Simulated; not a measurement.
**Band gap of HfS2 (layers cut from the bulk crystal) from density functionals to GW**

Wanted: a ladder of band gaps for HfS2 (layers cut from the bulk crystal), cheapest first.

Program: an electronic-structure code. Level of theory: density functionals, hybrids and G0W0, plane waves, PAW. Results are calculated unless marked as measured.

### 1. The starting structure

The cell holds 9 atoms: 6 S and 3 Hf. Its edges and angles: a = 3.615 Å, b = 3.615 Å, c = 52.100 Å, α = 90.0°, β = 90.0°, γ = 120.0°. It derives from HfS2. Regions: layer 1, 3 atoms (2 S and 1 Hf); layer 2, 3 atoms (2 S and 1 Hf); layer 3, 3 atoms (2 S and 1 Hf). Vacuum lies along c.

The structure was relaxed with PBE-D3(BJ). At the settings of the band run the largest force is still 0.09 eV/Å. The runs that relaxed it are not among those shown. Spin-orbit coupling is left out unless a step names it. The Coulomb interaction is cut off across the vacuum.

### 2. PBE on the 6×6×1 mesh

Levels along a band path, at the cheap level, show where the edges lie and whether the meshes to come will hold them.

This step: DFT, PBE, plane waves, PAW; PAW set soft_1.

input.yaml reads:

```yaml
crystal:
  lattice:
    - [3.6146916318, 0.0, 0.0]
    - [-1.8073458159, 3.13041478, 0.0]
    - [0.0, 0.0, 52.1]
  atoms:
    - { symbol: S, position: [0.3333333333, 0.6666666667, 0.3613038786] }
    - { symbol: Hf, position: [0.0, 0.0, 0.3892442734] }
    - { symbol: S, position: [0.6666666667, 0.3333333333, 0.4171351214] }
    - { symbol: S, position: [0.3333333333, 0.6666666667, 0.4721230365] }
    - { symbol: Hf, position: [0.0, 0.0, 0.5] }
    - { symbol: S, position: [0.6666666667, 0.3333333333, 0.5278769635] }
    - { symbol: S, position: [0.3333333333, 0.6666666667, 0.5828648786] }
    - { symbol: Hf, position: [0.0, 0.0, 0.6107557266] }
    - { symbol: S, position: [0.6666666667, 0.3333333333, 0.6386961214] }
  periodic: [true, true, false]
kpoints:
  mp_grid: { grid: [6, 6, 1] }
  band_path:
    path:
      - [0, 0, 0]
      - [0.5, 0, 0]
      - [0.3333333333333, 0.3333333333333, 0]
      - [0, 0, 0]
    npoints: 10
hamiltonian:
  xc: pbe
  pseudopotentials: { kind: paw, paw: { folder: soft_1 } }
scf:
  occupations: { method: fermi_dirac, width: 0.02 }
  n_extra_bands: 7
output:
  eigenvalues: true
  forces: true
  stress: true
  write_density: true
  write_potential: true
  elf: true
  volumetric_format: npy
```

Started as:

```console
$ dft run input.yaml --threads 4 --pin off --max-ram 17510MiB --backend cpu --events-out ev --progress --plain --runs-dir out
```

Numbers of over 12 decimals in the logs are rounded to 6 here.

The program printed:

```text
scf.n_extra_bands = 7 over 57 filled bands (N_el = 114.0): the run solves 64 bands
Engine: dft, aarch64-unknown-linux-gnu
Pseudopotentials: kind: paw
Pseudopotential: S, paw, valence charge 6, recommended cutoff 420 eV (normal), soft_1/S.paw
Pseudopotential: Hf, paw, valence charge 26, recommended cutoff 420 eV (normal), soft_1/Hf.paw
Functional definition: PBE
  parameter kappa = 0.804
  parameter beta = 0.066725
  exchange = pbe_x(kappa = kappa, mu = beta*pi^2/3)
  correlation = pbe_c(beta = beta)
Crystal: 9 atoms, lattice volume = 589.537 Å³
Basis set: ecut = 420 eV, 11407 PW (Γ), exchange–correlation on 50×50×720 points (8 copies of the dense FFT grid, shifted against one another)
Bands: 64, of which v1, the nominal top of the filled ones, is band 57 counted from 1 (56 counted from 0)
Symmetry: 12 space group operations
Space group: P-3m1 (ITA 164), of the structure as read, at distance tolerance 8.4e-5 Å
k-points: 7 of 36
Non-local potential: S, projectors of the file, l = 0: 2, l = 1: 2, l = 2: 1
Non-local potential: Hf, projectors of the file, l = 0: 3, l = 1: 2, l = 2: 2, l = 3: 3
PAW form: soft (Blöchl's): semilocal exchange-correlation on the pseudo side does not see the compensation charge
PAW one-centre angular grid: S, 110 points (default); XC on 64 Gauss nodes
PAW one-centre angular grid: Hf, 590 points (default); XC on 64 Gauss nodes
Initial density: superposition of atomic densities (neutral atoms: chi_scale 0, normalization atom)
Initial wavefunctions: pseudopotential atomic-orbital guess
Functional: x = pbe(κ = 0.804, μ = 0.219515), c = pbe(β = 0.066725)
SCF iter   1: F=—  HF=-52595.594136 eV  |F-HF|=—  |Δ(HF+E_count)|=         —  Δρ=3.08e-2  dr2=8.93e0  ethr=3.10e-3  ⟨swp⟩=13.9  Hψ=2912  notcnv=0
preconditioner: auto → Resta (q_TF=auto, 2.075 Å⁻¹)  ε∞=2.8  [insulator: Δε(μ)=2.066 eV  Ē_g=10.714 eV  σ=0.020 eV  W_gap=1.00  n_scr=88 (ndim 8)  ℏωp=14.5 eV  f_vac=0.657  D(μ)=0.00/eV (n_scr^D=0)  ε∞_Penn≈2.8  vacuum switching on, ρ_ref=8.3e-3 e/Å³]
SCF iter   2: F=—  HF=-52593.136583 eV  |F-HF|=—  |Δ(HF+E_count)|=    2.46e0  Δρ=1.20e-2  dr2=9.25e-1  ethr=3.10e-3  ⟨swp⟩=4.7  Hψ=1259  notcnv=0  defer=8
SCF iter   3: F=—  HF=-52592.982123 eV  |F-HF|=—  |Δ(HF+E_count)|=   1.54e-1  Δρ=5.91e-3  dr2=1.66e-1  ethr=8.12e-4  ⟨swp⟩=2.7  Hψ=915  notcnv=0  defer=8
SCF iter   4: F=—  HF=-52592.982650 eV  |F-HF|=—  |Δ(HF+E_count)|=   5.27e-4  Δρ=2.52e-3  dr2=2.45e-2  ethr=1.46e-4  ⟨swp⟩=3.9  Hψ=1158  notcnv=0  defer=8
SCF iter   5: F=—  HF=-52592.986681 eV  |F-HF|=—  |Δ(HF+E_count)|=   4.03e-3  Δρ=4.48e-4  dr2=3.01e-3  ethr=2.15e-5  ⟨swp⟩=3.3  Hψ=1071  notcnv=0  defer=8
SCF iter   6: F=—  HF=-52592.986288 eV  |F-HF|=—  |Δ(HF+E_count)|=   3.93e-4  Δρ=2.24e-4  dr2=1.54e-3  ethr=2.64e-6  ⟨swp⟩=3.4  Hψ=1040  notcnv=0  defer=8
SCF iter   7: F=—  HF=-52592.986165 eV  |F-HF|=—  |Δ(HF+E_count)|=   1.23e-4  Δρ=1.05e-4  dr2=6.66e-5  ethr=1.35e-6  ⟨swp⟩=2.9  Hψ=787  notcnv=0  defer=8
SCF iter   8: F=—  HF=-52592.986462 eV  |F-HF|=—  |Δ(HF+E_count)|=   2.97e-4  Δρ=3.90e-5  dr2=1.24e-5  ethr=5.84e-8  ⟨swp⟩=3.1  Hψ=1100  notcnv=0  defer=8
SCF iter   9: F=—  HF=-52592.986472 eV  |F-HF|=—  |Δ(HF+E_count)|=   1.05e-5  Δρ=1.91e-5  dr2=2.34e-6  ethr=1.08e-8  ⟨swp⟩=2.9  Hψ=978  notcnv=0  defer=8
SCF iter  10: F=—  HF=-52592.986472 eV  |F-HF|=—  |Δ(HF+E_count)|=   4.77e-7  Δρ=5.76e-6  dr2=2.88e-7  ethr=2.06e-9  ⟨swp⟩=3.0  Hψ=1034  notcnv=0  defer=8
SCF iter  11: F=-52592.986472 eV  HF=-52592.986472 eV  |F-HF|=3.49e-10  |Δ(HF+E_count)|=   6.57e-9  Δρ=2.00e-6  dr2=3.31e-8  ethr=8.77e-11  ⟨swp⟩=29.1  Hψ=5949  notcnv=0
SCF 1 converged in 11 iterations: F = -52592.986472 eV  dr2 = 3.31e-8
  Residual-converged pass: ⟨swp⟩=1.0  Hψ=476  notcnv=0  max |occ|·‖R‖ = 7.0e-9 eV (tolerance 1.0e-8 eV)  dr2=3.31e-8  dr2_onsite=1.90e-8  max |Δocc| = 8.1e-22
[...]
NSCF: frozen V_eff on 31 k-points
SCF converged after 11 iterations
Free energy (F): -52592.986472 eV
Harris-Foulkes:  -52592.986472 eV  (|F-HF|=3.49e-10)
Internal energy: -52592.986472 eV  (E = F + TS)
E sigma→0 (E₀):  -52592.986472 eV
Fermi energy:    -5.764107 eV
--- Per-component energies (eV) ---
  E_band       = -2371.304599
  E_kinetic    = 1849.888730
  E_local      = -805288.078655  (includes V_loc(G=0)·N_el)
  E_nonlocal   = 390.277929
  E_hartree    = 401086.427245
  E_xc         = -1332.263077
  E_vxc        = -1259.446154  (∫ρ·V_xc dr)
  E_paw        = -26744.579734  (= ΣΔE_a)
  E_vpaw       = -236.789879  (= ΣTr[D̂ρ^β])
  E_aug_tail   = 0.000246  (compensation charges beyond the density's cutoff)
  E_ewald      = 377445.340845
  E_smearing   = -0.000000  (= −TS)
  E_closure    = -0.000000  (closes the sum)
  Σ components = -52592.986472   (vs F -52592.986472, Δ=0.00e0)
--- Forces (eV/Å), atoms counted from 1 ---
  atom   1  S     -0.00000000     0.00000000    -0.08819859
  atom   2  Hf     0.00000000    -0.00000000    -0.07510340
  atom   3  S      0.00000000    -0.00000000    -0.03573045
  atom   4  S      0.00000000     0.00000000     0.02064345
  atom   5  Hf     0.00000000     0.00000000     0.00000000
  atom   6  S     -0.00000000    -0.00000000    -0.02064345
  atom   7  S     -0.00000000     0.00000000     0.03573045
  atom   8  Hf     0.00000000     0.00000000     0.07510340
  atom   9  S      0.00000000    -0.00000000     0.08819859
  max |Σ_I F_I| component: 1.39e-17 eV/Å
--- 2D stress c σ (N/m, compression-positive) ---
        4.064345       0.000000       0.000000
        0.000000       4.064345       0.000000
        0.000000       0.000000       0.000000
  P = ½ c Tr σ = 4.0643 N/m
--- Band table (eV; the first three rows and the last of 7) ---
  k-point 0: bands = [... 53 lower, -6.3602, -6.3602, -6.3122, -6.3122, -4.3223, -4.3223, -4.2940, -4.2940, ... 3 higher]
  k-point 1: bands = [... 53 lower, -6.9481, -6.8783, -6.8000, -6.4286, -4.4611, -4.4343, -4.4246, -3.5346, ... 3 higher]
  k-point 2: bands = [... 53 lower, -7.4012, -7.3172, -7.2807, -6.9501, -5.0065, -4.9528, -4.9114, -2.6390, ... 3 higher]
  k-point 6: bands = [... 53 lower, -8.1801, -8.1167, -8.1167, -7.9646, -3.6193, -3.5291, -3.4625, -2.9006, ... 3 higher]
```

Run time: 13 s. Hardware: 4 threads of Arm Neoverse V2, shared host; peak memory 1.4 GiB.

This step gave:

- filled bands: 57
- gap: 1.103 eV
- valence top at: Γ
- conduction bottom at: M
- least direct gap: 1.913 eV
- cell height: 52.10 Å
- thickness between outer atoms: 14.45 Å
- ionisation potential (top face): 6.312 eV
- electron affinity (top face): 5.209 eV

The gap is indirect, with the least direct gap 0.81 eV higher.

### 3. PBE+SOC on the 6×6×1 mesh

The many-body steps leave out spin-orbit coupling, so its effect is taken from a two-component run, with twice the bands.

This step: DFT, PBE with spin-orbit coupling, plane waves, PAW; PAW set soft_1.

Changes to input.yaml since step 2:

```diff
@@ -20,13 +20,16 @@
     path:
-      - [0, 0, 0]
-      - [0.5, 0, 0]
-      - [0.3333333333333, 0.3333333333333, 0]
-      - [0, 0, 0]
-    npoints: 10
+      - [0.0, 0.0, 0.0]
+      - [0.5, 0.0, 0.0]
+      - [0.3333333333, 0.3333333333, 0.0]
+      - [0.3, 0.0, 0.0]
+    npoints: 1
 hamiltonian:
   xc: pbe
-  pseudopotentials: { kind: paw, paw: { folder: soft_1 } }
+  pseudopotentials: { kind: paw_fr, paw: { folder: soft_1 } }
 scf:
   occupations: { method: fermi_dirac, width: 0.02 }
-  n_extra_bands: 7
+  n_extra_bands: 14
+magnetization:
+  noncollinear: true
+  spin_orbit: true
 output:
```

The program printed:

```text
[...]
non-collinear run that drives no moment, with spin-orbit: no starting moment large enough to seed its density (crystal.atoms[].spin), no starting occupations that ask for one, no magnetisation constraint and no magnetic field, so the semilocal B_xc is pinned to zero
Crystal: 9 atoms, lattice volume = 589.537 Å³
Basis set: ecut = 420 eV, 11407 PW (Γ), exchange–correlation on 50×50×720 points (8 copies of the dense FFT grid, shifted against one another)
Bands: 128, of which v1, the nominal top of the filled ones, is band 114 counted from 1 (113 counted from 0)
Symmetry: 12 space group operations + 12 with time reversal
[...]
k-points: 7 of 36
Projection manifold: j_resolved (fully-relativistic pseudo-atomic orbitals)
[...]
atom   5  Hf     0.00000000    -0.00000000     0.00000000
  atom   6  S      0.00000000    -0.00000000    -0.03326693
  atom   7  S     -0.00000000     0.00000000     0.04824882
  atom   8  Hf    -0.00000000     0.00000000     0.07493728
  atom   9  S      0.00000000    -0.00000000     0.07552568
  max |Σ_I F_I| component: 1.39e-17 eV/Å
--- 2D stress c σ (N/m, compression-positive) ---
        3.777935       0.000000       0.000000
        0.000000       3.777935       0.000000
        0.000000       0.000000       0.000000
  P = ½ c Tr σ = 3.7779 N/m
--- Band table (eV; the first three rows and the last of 7) ---
  k-point 0: bands = [... 110 lower, -6.2928, -6.2928, -6.2432, -6.2432, -4.3339, -4.3339, -4.3128, -4.3128, ... 10 higher]
  k-point 1: bands = [... 110 lower, -6.7723, -6.7723, -6.4212, -6.4212, -4.4577, -4.4577, -4.4322, -4.4322, ... 10 higher]
  k-point 2: bands = [... 110 lower, -7.2375, -7.2375, -6.9311, -6.9311, -4.9999, -4.9999, -4.9465, -4.9465, ... 10 higher]
  k-point 6: bands = [... 110 lower, -8.1082, -8.1082, -7.9456, -7.9456, -3.6212, -3.6212, -3.5341, -3.5341, ... 10 higher]
[key lines of the parts left out:]
SCF converged after 11 iterations
Magnetization: |M| = 0.0000 μB,  M = (+0.0000, +0.0000, +0.0000) μB
Free energy (F): -52648.951342 eV
Fermi energy:    -5.733604 eV
```

Elapsed: 89 s, on 4 threads; peak memory 4 GiB; 5.8 min of CPU time.

Numbers from this step:

```yaml
gap: 1.040 eV
valence_top_at: Γ
conduction_bottom_at: M
least_direct_gap: 1.907 eV
cell_height: 52.10 Å
thickness_between_outer_atoms: 14.45 Å
ionisation_potential_top_face: 6.243 eV
electron_affinity_top_face: 5.203 eV
```

The gap stands −0.06 eV against PBE.

### 4. HSE06 on the 6×6×1 mesh

HSE06 mixes in a quarter of exact exchange at short range. Exchange couples all pairs of k points, which makes a full band path dear, so levels are read on the mesh and at chosen points.

This step: DFT, HSE06, plane waves, PAW; PAW set soft_1.

Changes to input.yaml since step 3:

```diff
@@ -26,17 +26,8 @@
 hamiltonian:
-  xc: pbe
-  pseudopotentials: { kind: paw_fr, paw: { folder: soft_1 } }
+  xc: hse06
+  pseudopotentials: { kind: paw, paw: { folder: soft_1 } }
 scf:
-  occupations: { method: fermi_dirac, width: 0.02 }
-  n_extra_bands: 14
-magnetization:
-  noncollinear: true
-  spin_orbit: true
+  occupations: { method: fixed }
+  n_extra_bands: 7
 output:
   eigenvalues: true
-  forces: true
-  stress: true
-  write_density: true
-  write_potential: true
-  elf: true
-  volumetric_format: npy
```

The program printed:

```text
[...]
davidson cushion auto → on  (no smearing: the cushion is to keep the highest requested band from converging to the state above it; pin scf.eigensolver.cushion to override)
Crystal: 9 atoms, lattice volume = 589.537 Å³
Basis set: ecut = 420 eV, 11407 PW (Γ)
Bands: 64, of which v1, the nominal top of the filled ones, is band 57 counted from 1 (56 counted from 0)
Symmetry: 12 space group operations
[...]
k-points: 7 of 36
[...]
k-point 0: bands = [... 53 lower, -7.0079, -7.0079, -6.9558, -6.9558, -4.0132, -4.0132, -3.9818, -3.9818, ... 3 higher]
  k-point 1: bands = [... 53 lower, -7.6188, -7.5414, -7.4800, -7.0732, -4.1934, -4.1588, -4.1446, -3.1731, ... 3 higher]
  k-point 2: bands = [... 53 lower, -8.1629, -8.0699, -8.0162, -7.6589, -4.7890, -4.7400, -4.7033, -2.1630, ... 3 higher]
  k-point 6: bands = [... 53 lower, -9.0654, -8.9461, -8.9461, -8.8375, -3.2573, -3.1449, -3.0604, -2.4725, ... 3 higher]
  the weakly bound empty levels are not read free of the cell's end (exact_exchange)
[key lines of the parts left out:]
Free energy (F): -52597.932956 eV
Fermi energy:    -6.955808 eV
```

The job ended after 4 min (4 threads; peak memory 10 GiB; 15 min of CPU time).

Numbers from this step:

| Property | Result |
| --- | --- |
| gap | 1.934 eV |
| valence top at | Γ |
| conduction bottom at | M |
| least direct gap | 2.837 eV |
| ionisation potential (top face) | 6.956 eV |
| electron affinity (top face) | 5.022 eV |

The gap stands +0.83 eV against PBE.

### 5. G0W0@PBE, 6×6×1 mesh, 473 empty bands, screening to 50 eV, PAW set soft_1 files

Now the one-shot GW correction: screening in the RPA, then the self-energy of the levels asked for. This step takes PAW set soft_1 files.

This step: G0W0 on PBE, plane waves, PAW; PAW set soft_1.

Changes to input.yaml since step 4:

```diff
@@ -18,11 +18,4 @@
   mp_grid: { grid: [6, 6, 1] }
-  band_path:
-    path:
-      - [0.0, 0.0, 0.0]
-      - [0.5, 0.0, 0.0]
-      - [0.3333333333, 0.3333333333, 0.0]
-      - [0.3, 0.0, 0.0]
-    npoints: 1
 hamiltonian:
-  xc: hse06
+  xc: pbe
   pseudopotentials: { kind: paw, paw: { folder: soft_1 } }
@@ -30,4 +23,8 @@
   occupations: { method: fixed }
-  n_extra_bands: 7
-output:
-  eigenvalues: true
+  convergence: { dr2_threshold: 1.0e-10 }
+gw:
+  n_empty_bands: 473
+  ecut_chi: 50.0
+  qp_bands: [v3, c3]
+  qp_kpoints: band_edges
+  screening: { model: contour_deformation }
```

The program printed:

```text
[...]
Crystal: 9 atoms, lattice volume = 589.537 Å³
Basis set: ecut = 420 eV, 11407 PW (Γ)
Bands: 69, of which v1, the nominal top of the filled ones, is band 57 counted from 1 (56 counted from 0)
Symmetry: 12 space group operations
[...]
k-points: 7 of 36
[...]
1    56     -6.7997   -17.9996     2.2917   -15.4215  0.7316    -7.0885    -7.0862  root
[...]
3    57     -7.2454   -18.2258     2.4628   -15.4782  0.7293    -7.5326    -7.5302  root
     3    58     -5.2089   -10.2131    -3.6575   -14.4905  0.7541    -4.5793    -4.5890  root
     3    59     -5.1387   -10.3422    -3.6063   -14.6016  0.7503    -4.4742    -4.4857  root
     3    60     -5.1068   -10.3953    -3.6085   -14.6464  0.7522    -4.4536    -4.4643  root
[key lines of the parts left out:]
SCF converged after 14 iterations
Free energy (F): -52592.986583 eV
Fermi energy:    -6.311982 eV
```

The job ended after 6 min (4 threads; peak memory 4.7 GiB).

Numbers from this step:

```yaml
bands_summed: 530
plane_waves_in_the_screening_matrix: 469
g0w0_gap_on_the_mesh: 1.922 eV
k_of_the_valence_top: 0, 0, 0
k_of_the_conduction_bottom: 0, -0.5, 0
starting_gap_on_the_mesh: 1.103 eV
least_direct_g0w0_gap_on_the_computed_points: 2.834 eV
```

The gap on the mesh goes from 1.10 eV to 1.92 eV, a correction of +0.82 eV. Between the two edge states, bare exchange in place of the xc potential would open the gap by 6.54 eV, and correlation takes back 5.72 eV.

### 6. Gap and cost by level

Times are wall times on 4 threads of Arm Neoverse V2, shared host, good to a factor of about two. G0W0 rows are gaps on the mesh, lowered by the amount that the mesh misses the start's edges, a rough step that assumes the same correction there, and left as they are where G0W0 moved an edge. Each GW time includes its own self-consistent start, and the row with a band path holds that path's cost.

| level | mesh | empty bands, cutoff | gap (eV) | least direct gap (eV) | time |
| --- | --- | --- | --- | --- | --- |
| PBE | 6×6×1 | - | 1.10 | 1.91 | 13 s |
| PBE+SOC | 6×6×1 | - | 1.04 | 1.91 | 89 s |
| HSE06 | 6×6×1 | - | 1.93 | 2.84 | 4 min |
| G0W0@PBE | 6×6×1 | 473, 50 eV | 1.92 | - | 6 min |

### 7. What came out

* PBE: 1.10 eV
* PBE+SOC: 1.04 eV
* HSE06: 1.93 eV
* G0W0@PBE: 1.92 eV (530 bands)
* how G0W0 is read: gap on the mesh, lowered by the amount that the mesh misses the start's edges, a rough step that assumes the same correction there
* known limits: not at the basis limit; coarse mesh for a sheet; no spin-orbit coupling

In words: The lowest rung within 0.25 eV of G0W0@PBE is HSE06 (1.93 eV). Of the functionals, HSE06 lies nearest G0W0@PBE (+0.01 eV). Spin-orbit coupling changes the PBE gap by −0.06 eV; only rows marked SOC hold it. Bands and cutoff are finite, so the gap is not at the basis limit. The miss can reach some tenths of an eV and take either sign; the mesh is an error of its own. The mesh in the plane is coarse for a sheet; gap and any exciton binding can still move on denser ones.

[Paths, hosts, dates, memory and timing lines, banners, echoed tables and standing remarks are left out of the program output.]

[Logs are printed without paths, hosts, clocks, repeated set-up lines and the standing remarks that a program may print on its own settings, such as how far it seeks lower states.]

[Runs of the session that timed out or met a known fault of the program may be left out.]

[Cells called generated may have been cut or substituted from an entry of the Crystallography Open Database or the Materials Project.]

[Hosts, paths, dates, database ids (printed as entryN), source tags and the programs' standing remarks are cut or masked in the printed files.]
